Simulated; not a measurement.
**Magnetic state of Fe3Ge from several starts**

Does Fe3Ge prefer parallel or opposed moments?

Method: PBEsol; plane-wave spin-polarised DFT, collinear, default PAW files, self-consistent single point.

This is a report of a sequence of runs, with most program output left out.

## Step 1: Set-up

Symmetry: Pm-3m, No. 221, cubic system. The conventional cell has a = 3.661 Å, b = 3.661 Å, c = 3.661 Å, α = 90.00°, β = 90.00°, γ = 90.00°. Fe has 4 Ge at 2.59 Å and 8 Fe at 2.59 Å nearest. Nearest to Ge lie 12 Fe at 2.59 Å. Farther neighbours are not listed.

## Step 2: Order 1, typed as ferro +++

The first start has every moment pointing the same way.

File input.yaml:

```yaml
crystal:
  lattice:
    - [3.66050052, 0.0, 0.0]
    - [0.0, 3.66050052, 0.0]
    - [0.0, 0.0, 3.66050052]
  atoms:
    - { symbol: Fe, position: [0.0, 0.5, 0.5], spin: 2.8 }
    - { symbol: Fe, position: [0.5, 0.5, 0.0], spin: 2.8 }
    - { symbol: Fe, position: [0.5, 0.0, 0.5], spin: 2.8 }
    - { symbol: Ge, position: [0.0, 0.0, 0.0] }
magnetization:
  spin_polarized: true
kpoints:
  mp_grid: { grid: [10, 10, 10] }
hamiltonian:
  xc: pbesol
scf:
  occupations: { method: fermi_dirac, width: 0.1 }
  lower_state_search: "off"
checkpoint:
  write: ground.run
  compress: false
  write_wavefunctions: false
  write_every: 100000
```

The run is started by

```bash
dft run input.yaml --threads 4 --pin off --max-ram 8192MiB --backend cpu --events-out ev --progress --plain --runs-dir out
```

Run time: 5.7 s. Hardware: 4 threads of Arm Neoverse V1, shared host; peak memory 0.46 GiB.

Site moment by atom:

```tsv
atom	site moment (μB)
Fe1	2.21
Fe2	2.21
Fe3	2.21
Ge4	-0.11
```

The run ends ferromagnetic, with moments up to 2.21 μB.

## Step 3: Order 2, typed as antiferro q=(0,0,1/2) +−+−−+

Wavevectors q are in fractions of the reciprocal vectors of the first cell as typed.

Now an order with opposed moments, at the same cutoff and smearing.

The cell is doubled to 8 atoms to hold this order.

input.yaml, the sections that differ from step 2:

```yaml
crystal:
  lattice:
    - [3.66050052, 0.0, 0.0]
    - [0.0, 3.66050052, 0.0]
    - [0.0, 0.0, 7.32100104]
  atoms:
    - { symbol: Fe, position: [0.0, 0.5, 0.25], spin: 2.8 }
    - { symbol: Fe, position: [0.0, 0.5, 0.75], spin: -2.8 }
    - { symbol: Fe, position: [0.5, 0.5, 0.0], spin: 2.8 }
    - { symbol: Fe, position: [0.5, 0.5, 0.5], spin: -2.8 }
    - { symbol: Fe, position: [0.5, 0.0, 0.25], spin: -2.8 }
    - { symbol: Fe, position: [0.5, 0.0, 0.75], spin: 2.8 }
    - { symbol: Ge, position: [0.0, 0.0, 0.0] }
    - { symbol: Ge, position: [0.0, 0.0, 0.5] }
kpoints:
  mp_grid: { grid: [10, 10, 5] }
output:
  write_density: true
  write_potential: true
  elf: true
  volumetric_format: npy
# magnetization, hamiltonian, scf, checkpoint: as in step 2
```

Elapsed: 39 s, on 4 threads; peak memory 0.88 GiB.

Site moment by atom:

```tsv
atom	site moment (μB)
Fe1	1.94
Fe2	-1.94
Fe3	2.03
Fe4	-2.03
Fe5	-1.94
Fe6	1.94
Ge7	-0.02
Ge8	0.02
```

The run ends antiferromagnetic, with moments up to 2.03 μB, 130 meV an atom above the first run in free energy.

## Step 4: Start 3: antiferro q=(0,1/2,1/2) +−+−+−

A self-consistent run from these starting moments shows which magnetic state they lead to.

This order needs a doubled cell of 8 atoms.

This run holds the same structure in another cell (b 3.661 → 7.321 Å, c 7.321 → 5.177 Å, α 90.0 → 45.0°).

input.yaml, the sections that differ from step 3:

```yaml
crystal:
  lattice:
    - [3.66050052, 0.0, 0.0]
    - [0.0, 7.32100104, 0.0]
    - [0.0, 3.66050052, 3.66050052]
  atoms:
    - { symbol: Fe, position: [0.0, 0.0, 0.5], spin: 2.8 }
    - { symbol: Fe, position: [0.0, 0.5, 0.5], spin: -2.8 }
    - { symbol: Fe, position: [0.5, 0.25, 0.0], spin: 2.8 }
    - { symbol: Fe, position: [0.5, 0.75, 0.0], spin: -2.8 }
    - { symbol: Fe, position: [0.5, 0.75, 0.5], spin: 2.8 }
    - { symbol: Fe, position: [0.5, 0.25, 0.5], spin: -2.8 }
    - { symbol: Ge, position: [0.0, 0.0, 0.0] }
    - { symbol: Ge, position: [0.0, 0.5, 0.0] }
kpoints:
  mp_grid: { grid: [10, 5, 10] }
# magnetization, hamiltonian, scf, checkpoint: as in step 3
# output: removed
```

It took 65 s on 4 threads; peak memory 1.2 GiB.

Site moment by atom:

```tsv
atom	site moment (μB)
Fe1	2.12
Fe2	-2.12
Fe3	2.01
Fe4	-2.01
Fe5	2.01
Fe6	-2.01
Ge7	0.00
Ge8	0.00
```

The run ends antiferromagnetic, with moments up to 2.12 μB, 96.2 meV an atom above the first run in free energy.

## Step 5: Order 4, typed as antiferro q=(0,0,1/2) +−+−+−

The cell is doubled to 8 atoms to hold this order.

input.yaml, the sections that differ from step 4:

```yaml
crystal:
  lattice:
    - [3.66050052, 0.0, 0.0]
    - [0.0, 3.66050052, 0.0]
    - [0.0, 0.0, 7.32100104]
  atoms:
    - { symbol: Fe, position: [0.0, 0.5, 0.25], spin: 2.8 }
    - { symbol: Fe, position: [0.0, 0.5, 0.75], spin: -2.8 }
    - { symbol: Fe, position: [0.5, 0.5, 0.0], spin: 2.8 }
    - { symbol: Fe, position: [0.5, 0.5, 0.5], spin: -2.8 }
    - { symbol: Fe, position: [0.5, 0.0, 0.25], spin: 2.8 }
    - { symbol: Fe, position: [0.5, 0.0, 0.75], spin: -2.8 }
    - { symbol: Ge, position: [0.0, 0.0, 0.0] }
    - { symbol: Ge, position: [0.0, 0.0, 0.5] }
kpoints:
  mp_grid: { grid: [10, 10, 5] }
# magnetization, hamiltonian, scf, checkpoint: as in step 4
```

Elapsed: 32 s, on 4 threads; peak memory 0.87 GiB.

The run ends antiferromagnetic, with moments up to 2.20 μB, 70.4 meV an atom above the first run in free energy.

## Step 6: Run 5 (antiferro q=(1/2,1/2,1/2) +−+−+−)

The cell is doubled to 8 atoms to hold this order.

This run holds the same structure in another cell (a 3.661 → 7.321 Å, b 3.661 → 5.177 Å, c 7.321 → 5.177 Å, α 90.0 → 60.0°, β 90.0 → 45.0°, γ 90.0 → 45.0°).

input.yaml, the sections that differ from step 5:

```yaml
crystal:
  lattice:
    - [7.32100104, 0.0, 0.0]
    - [3.66050052, 3.66050052, 0.0]
    - [3.66050052, 0.0, 3.66050052]
  atoms:
    - { symbol: Fe, position: [0.5, 0.5, 0.5], spin: 2.8 }
    - { symbol: Fe, position: [0.0, 0.5, 0.5], spin: -2.8 }
    - { symbol: Fe, position: [0.0, 0.5, 0.0], spin: 2.8 }
    - { symbol: Fe, position: [0.5, 0.5, 0.0], spin: -2.8 }
    - { symbol: Fe, position: [0.0, 0.0, 0.5], spin: 2.8 }
    - { symbol: Fe, position: [0.5, 0.0, 0.5], spin: -2.8 }
    - { symbol: Ge, position: [0.0, 0.0, 0.0] }
    - { symbol: Ge, position: [0.5, 0.0, 0.0] }
kpoints:
  mp_grid: { grid: [5, 10, 10] }
# magnetization, hamiltonian, scf, checkpoint: as in step 5
```

Elapsed: 18 s, on 4 threads; peak memory 0.9 GiB; 70 s of CPU time.

The run ends antiferromagnetic, with moments up to 2.02 μB, 102 meV an atom above the first run in free energy.

## Step 7: Order 6, typed as ferri ++−

input.yaml, the sections that differ from step 6:

```yaml
crystal:
  lattice:
    - [3.66050052, 0.0, 0.0]
    - [0.0, 3.66050052, 0.0]
    - [0.0, 0.0, 3.66050052]
  atoms:
    - { symbol: Fe, position: [0.0, 0.5, 0.5], spin: 2.8 }
    - { symbol: Fe, position: [0.5, 0.5, 0.0], spin: 2.8 }
    - { symbol: Fe, position: [0.5, 0.0, 0.5], spin: -2.8 }
    - { symbol: Ge, position: [0.0, 0.0, 0.0] }
kpoints:
  mp_grid: { grid: [10, 10, 10] }
# magnetization, hamiltonian, scf, checkpoint: as in step 6
```

The job ended after 23 s (4 threads; peak memory 0.63 GiB).

The run ends ferrimagnetic, with moments up to 2.06 μB, 141 meV an atom above the first run in free energy.

## Step 8: The states side by side

Lowest of the starts tried; no proof of the ground state. Ranking, by row:

```tsv
typed order	final state	order kept	energy over the lowest (meV an atom)	energy (meV a magnetic atom)	largest moment (μB)	net moment (μB a cell)	atoms
ferro +++	ferromagnetic	yes	0	0	2.212	6.459	4
antiferro q=(0,0,1/2) +-+-+-	antiferromagnetic	yes	70.36	93.81	2.2	0	8
antiferro q=(0,1/2,1/2) +-+-+-	antiferromagnetic	yes	96.16	128.2	2.122	0	8
antiferro q=(1/2,1/2,1/2) +-+-+-	antiferromagnetic	yes	101.7	135.6	2.019	0	8
antiferro q=(0,0,1/2) +-+--+	antiferromagnetic	yes	130.4	173.8	2.03	0	8
ferri ++-	ferrimagnetic	yes	140.7	187.7	2.056	2.207	4
```

## Step 9: Do the couplings give these energies?

Couplings from a run on the lowest state (constrained moments), the nearest shells, then any above a tenth of the largest J:

```tsv
pair	distance (Å)	mean J (meV)	range within the shell (meV)
Fe–Fe	2.59	22.2	0
Fe–Fe	3.66	-0.721	5.1
Fe–Fe	4.48	-0.803	0
Fe–Fe	5.18	-1.32	6.1
Fe–Fe	5.79	0.857	0
Fe–Fe	6.34	0.239	0
Fe–Fe	6.85	-0.360	0
Fe–Fe	7.32	-0.657	0.38
```

With E = −Σ J e·e over ordered pairs, summed pair by pair out to 7.77 Å, the orders cost (meV a magnetic atom):

```tsv
typed order	self-consistent	from the couplings
ferro +++	0.0	0.0
antiferro q=(0,0,1/2) +-+-+-	93.8	78.2
antiferro q=(0,1/2,1/2) +-+-+-	128.2	145.0
antiferro q=(1/2,1/2,1/2) +-+-+-	135.6	167.0
antiferro q=(0,0,1/2) +-+--+	173.8	225.2
ferri ++-	187.7	229.1
```

## Step 10: What came out

| Quantity | Value |
| --- | --- |
| lowest state found | ferromagnetic (typed ferro +++) |
| largest site moment in that state | 2.21 μB |
| net moment a cell in that state | 6.46 μB |
| next state | antiferromagnetic, 93.8 meV a magnetic atom higher |

Of the runs that finished, the ferromagnetic state from the start «ferro +++» lies lowest, with moments up to 2.21 μB, 94 meV a magnetic atom below the next, an antiferromagnetic state. The couplings rank the orders as the self-consistent runs do; the largest miss is 51.4 meV, on an order at 174 meV.

What this leaves open: Only free energies at a smearing of 0.1 eV are compared; with states at the Fermi level the differences shift at zero width. Only 6 distinct end states were reached, which is no proof of the ground state: further patterns and wavevectors are not in the ranking. The cell is a computed entry of a database, at its computed volume; whether it is the phase that this substance takes at low temperature was not checked, so the results belong to this structure alone. The program's own search for lower states was off in the run that this rests on.

[Logs and program files are shortened in this print: banners, set-up blocks, solver, clock and traceback lines can be left out without a mark of their own.]

[Logs are printed without paths, hosts, clocks, repeated set-up lines and the standing remarks that a program may print on its own settings, such as how far it seeks lower states.]

[Hosts, paths, dates, database ids (printed as entryN), source tags and the programs' standing remarks are cut or masked in the printed files.]

[Where a cell is said to come from a database of computed structures, the database is the Materials Project.]
